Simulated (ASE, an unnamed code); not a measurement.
# Convergence of a linear-scaling basis for YB4Mo with scattered vacancies (1533 atoms), part 3 of 3

Aim: test how closely localised support functions follow the reference on YB4Mo with scattered vacancies (1533 atoms), and at what cost. A setting counts as converged where the r.m.s. difference of forces stays under 1 % of the r.m.s. force.

unnamed code; Kohn-Sham DFT, PBE, PAW (set soft_2), plane waves.

The cell: 256 Y, 1021 B and 256 Mo. The main run has no spin polarisation. The Brillouin zone is sampled at Γ only, in a cell whose shortest periodic width is 23 Å.

So far. Step 11 (Support functions medium, spacing 0.197 Å (grid laid …): Forces differ from the reference by 0.74 meV/Å r.m.s., 0.056 % of their size, well within a tolerance of 1 %; the energy by -1.3 meV/atom. The two runs also began from different starting densities, which bears on cycles and time.

### Step 13. What the reference run shows

With the settings judged, the reference run is read for its physics.

Length of the force by element:

```csv
element,coordination,atoms,mean length of the force (eV/Å),spread,least,most
B,all,1021,2.39,1.32,0.143,5.06
Mo,all,256,1.13,0.469,0.0803,2.39
Y,all,256,0.502,0.210,0.0922,1.11
```

Löwdin charges by element (they lack the spilled electrons, 0.012 e an atom on average):

```csv
element,coordination,atoms,mean charge (e),spread,least,most
B,all,1021,-0.335,0.0131,-0.407,-0.302
Mo,all,256,0.656,0.0078,0.612,0.669
Y,all,256,0.754,0.0096,0.683,0.779
```

Density of states as counts of states in windows of 1 eV (from the Fermi level), total and some projections:

```csv
from (eV),to (eV),total,B p,Mo d,Y d,B s
-10,-9,327.7,92.8,51.9,22.8,137.5
-9,-8,280.0,103.8,44.2,17.5,100.5
-8,-7,194.8,85.6,28.0,11.0,62.0
-7,-6,311.2,172.3,40.9,21.4,58.1
-6,-5,495.9,295.1,82.2,33.4,53.8
-5,-4,611.7,345.0,158.3,42.4,31.1
-4,-3,845.0,466.6,231.6,88.2,22.3
-3,-2,783.1,421.1,221.4,99.1,18.0
-2,-1,662.0,322.5,202.8,103.4,14.4
-1,0,371.1,105.4,194.3,53.3,7.1
0,1,384.8,81.6,214.1,72.9,5.8
1,2,403.5,110.8,187.5,83.2,10.0
2,3,512.4,135.4,195.8,147.8,15.9
3,4,616.5,158.1,163.9,239.3,30.0
```

Between -26 and -10 eV lie 2024 more states.

The stored curve holds about 6907 of the 9463 electrons; the rest, give or take the few that broadening carries across the Fermi level, lie in deeper levels below its range.

Not all projections were asked for or kept, so they needn't add up to the total.

The levels nearest the highest filled one (over half full), pooled over k-points and spins:

```csv
level less the highest filled one (eV),occupation
-0.0807,1.99
-0.0624,1.95
-0.0509,1.90
-0.0336,1.75
-0.0264,1.66
0,1.16
0.0331,0.462
0.035,0.429
0.0384,0.376
0.045,0.283
0.0486,0.24
0.0497,0.228
```

Forces differ by site in this geometry: B atoms with 8 neighbours bear 3.3 eV/Å on average, against 2.1 eV/Å for those with 9. Mean Löwdin charges: B -0.34, Mo +0.66, Y +0.75 e. Within 0.4 eV of the Fermi level the largest share is Mo d (57 % of the projected weight).

### Step 14. Structure statistics

Bonds and neighbours are counted at the geometry of the runs.

Density 6.00 g/cm³, 10.53 Å³ an atom.

Pair distribution functions g(r), in bins of 0.2 Å:

```csv
r (Å),total,B-B,B-Mo,B-Y,Mo-Mo,Mo-Y,Y-Y
1.50,0.07,0.16,0.00,0.00,0.00,0.00,0.00
1.70,1.73,3.91,0.00,0.00,0.00,0.00,0.00
1.90,0.48,1.09,0.00,0.00,0.00,0.00,0.00
2.10,0.33,0.74,0.02,0.00,0.00,0.00,0.00
2.30,2.38,0.00,10.72,0.00,0.00,0.00,0.00
2.50,0.33,0.00,0.85,0.15,3.95,0.00,0.00
2.70,1.69,1.13,0.00,5.35,0.03,0.00,0.00
2.90,1.69,0.87,0.00,5.85,0.00,0.00,0.00
3.10,0.83,0.55,0.00,0.00,0.00,10.47,0.00
3.30,0.32,0.72,0.00,0.00,0.00,0.01,0.00
3.50,0.74,1.25,0.34,0.00,2.10,0.00,1.99
3.70,0.70,0.45,1.58,0.00,1.77,0.00,3.49
3.90,1.25,1.36,2.46,0.00,0.00,0.00,3.58
4.10,1.03,1.77,0.00,1.08,0.00,0.00,0.00
4.30,1.29,0.65,0.50,3.75,1.77,0.00,0.00
4.50,0.70,1.44,0.15,0.01,0.83,0.00,0.00
4.70,1.13,1.39,0.00,0.13,0.05,8.57,0.00
4.90,1.53,1.74,1.25,1.69,3.08,0.32,0.00
5.10,0.80,0.29,2.72,0.26,0.02,0.00,0.46
5.30,0.42,0.42,0.00,0.00,0.00,1.77,5.02
5.50,1.24,1.33,2.66,0.29,0.00,0.01,0.01
5.70,1.09,0.63,0.97,2.56,0.00,0.00,0.77
5.90,1.34,1.79,0.00,2.17,1.22,0.00,1.00
6.10,0.84,1.23,0.04,0.34,5.65,0.00,1.78
6.30,0.68,0.22,1.87,0.55,0.00,0.85,0.00
6.50,0.91,0.30,2.07,1.06,0.00,1.59,0.00
6.70,1.02,0.73,0.57,1.91,0.00,1.93,1.11
6.90,0.90,1.35,0.01,0.81,1.90,0.26,1.85
```

Bonds by pair of elements; cutoffs follow the first minimum of g(r), held within bounds set by covalent radii, and pairs that aren't listed don't count as bonded:

```csv
pair A-B,cutoff (Å),bonds,mean length (Å),spread (Å),shortest (Å),B about A,A about B
B-B,2.05,1402,1.78,0.126,1.57,2.75,2.75
B-Mo,2.83,2552,2.33,0.052,2.19,2.5,9.97
B-Y,3.27,3574,2.79,0.068,2.54,3.5,14.0
```

The cutoff for B-B falls short of the minimum of g(r), so counts run low and odd coordinations can be artefacts.

How many atoms have how many bonded neighbours:

```csv
element,mean,7,8,9,10,12,13,14
B,8.75,1,257,763,0,0,0,0
Mo,9.97,0,0,8,248,0,0,0
Y,14.0,0,0,0,0,2,6,248
```

For some of the pairs, g(r) has its first main peak near 1.72 Å (B-B), 2.33 Å (B-Mo), 2.80 Å (B-Y), 2.51 Å (Mo-Mo), 3.10 Å (Mo-Y) and 3.81 Å (Y-Y).

A closer look about B1501, which bears the longest force: 13 atoms, nearest first, numbered in the order of the input, with positions taken from that point.

```csv
atom,x,y,z,distance (Å),bonds,Löwdin charge (e),Fx,Fy,Fz (eV/Å)
B1501,0.00,0.00,0.00,0.00,9,-0.33,-0.80,-4.99,0.02
B1505,-0.57,1.46,0.01,1.57,9,-0.34,-0.66,2.60,-0.09
B345,1.76,-0.11,-0.01,1.76,9,-0.35,0.87,-0.29,0.14
B1497,-1.26,-1.62,-0.03,2.05,9,-0.35,1.09,0.47,0.44
Mo357,0.88,1.06,-1.77,2.25,10,0.65,-0.59,1.11,-0.95
Mo381,0.86,1.07,1.80,2.27,10,0.65,-0.29,0.81,0.10
B341,2.15,1.68,0.01,2.73,8,-0.32,3.46,-0.03,-0.03
B355,0.80,2.65,-0.04,2.77,9,-0.34,-0.64,-1.06,0.58
Y1513,-2.14,0.29,1.81,2.82,14,0.76,-0.43,0.30,-0.01
Y361,0.88,-2.00,1.77,2.82,14,0.77,-0.48,-0.21,0.43
Y1489,-2.14,0.29,-1.81,2.82,14,0.76,-0.35,0.36,0.28
Y337,0.83,-2.04,-1.79,2.83,14,0.75,0.23,0.13,-0.08
B1491,-1.93,2.47,-0.04,3.13,8,-0.32,-3.50,-0.33,0.65
```

The column of bonds counts only the pairs B-B within 2.05 Å, B-Mo within 2.83 Å, B-Y within 3.27 Å; other neighbours, such as metal atoms beside each other in a compound, aren't counted, and periodic images can show an atom twice.

### Step 15. Results

```
free energy per atom         : -1574.6680 eV/atom
density                      : 6.005 g/cm³
pressure                     : 8.332 GPa
r.m.s. force component       : 1.325 eV/Å
wall time of the 10 DFT runs : 20 min
```

Against plane waves at 420 eV, the forces differ by 1.0 meV/Å (0.078 %) with support functions medium, and by 0.7 meV/Å in the closest run (support functions high). Differences between support functions and plane waves include what basis error the plane-wave run still has. As the typed spacing goes from 0.197 to 0.444 Å, the force difference goes from 0.74 to 208 meV/Å (not steadily; the least is 0.71 at 0.222 Å), while the time lies between 35 s and 63 s.

15 levels are partly filled, by over 2 % (at Γ alone): no clear gap opens at this level. Forces differ by site in this geometry: B atoms with 8 neighbours bear 3.3 eV/Å on average, against 2.1 eV/Å for those with 9.

Caveats: The geometry was built by rule, was displaced at random and isn't relaxed at this level: its force components are 1.3 eV/Å r.m.s. The pressure of 8.3 GPa belongs to a cell and atoms that aren't relaxed at this level.

Measured cost of this study's runs, whether or not they are used above (unnamed code, Y256B1021Mo256, 1533 atoms, k-mesh 1×1×1, cutoff 420 eV), all on 1 × NVIDIA GB200 (shared by up to 2 runs) with 32 threads of Arm Neoverse V2, shared host:

| run | level | runs | wall time |
| --- | --- | --- | --- |
| SCF and DOS | PBE | 1 | 12 min |
| SCF | PBE, medium-accuracy support functions | 4 | 35 to 54 s each |
| SCF | PBE, low-accuracy support functions | 1 | 48 s |
| SCF | PBE, high-accuracy support functions | 1 | 85 s |
| SCF (altered settings) | PBE, medium-accuracy support functions | 3 | 38 to 63 s each |

[Logs are printed without paths, hosts, clocks, repeated set-up lines and the standing remarks that a program may print on its own settings, such as how far it seeks lower states.]

[Hosts, paths, dates, database ids (printed as entryN), source tags and the programs' standing remarks are cut or masked in the printed files.]
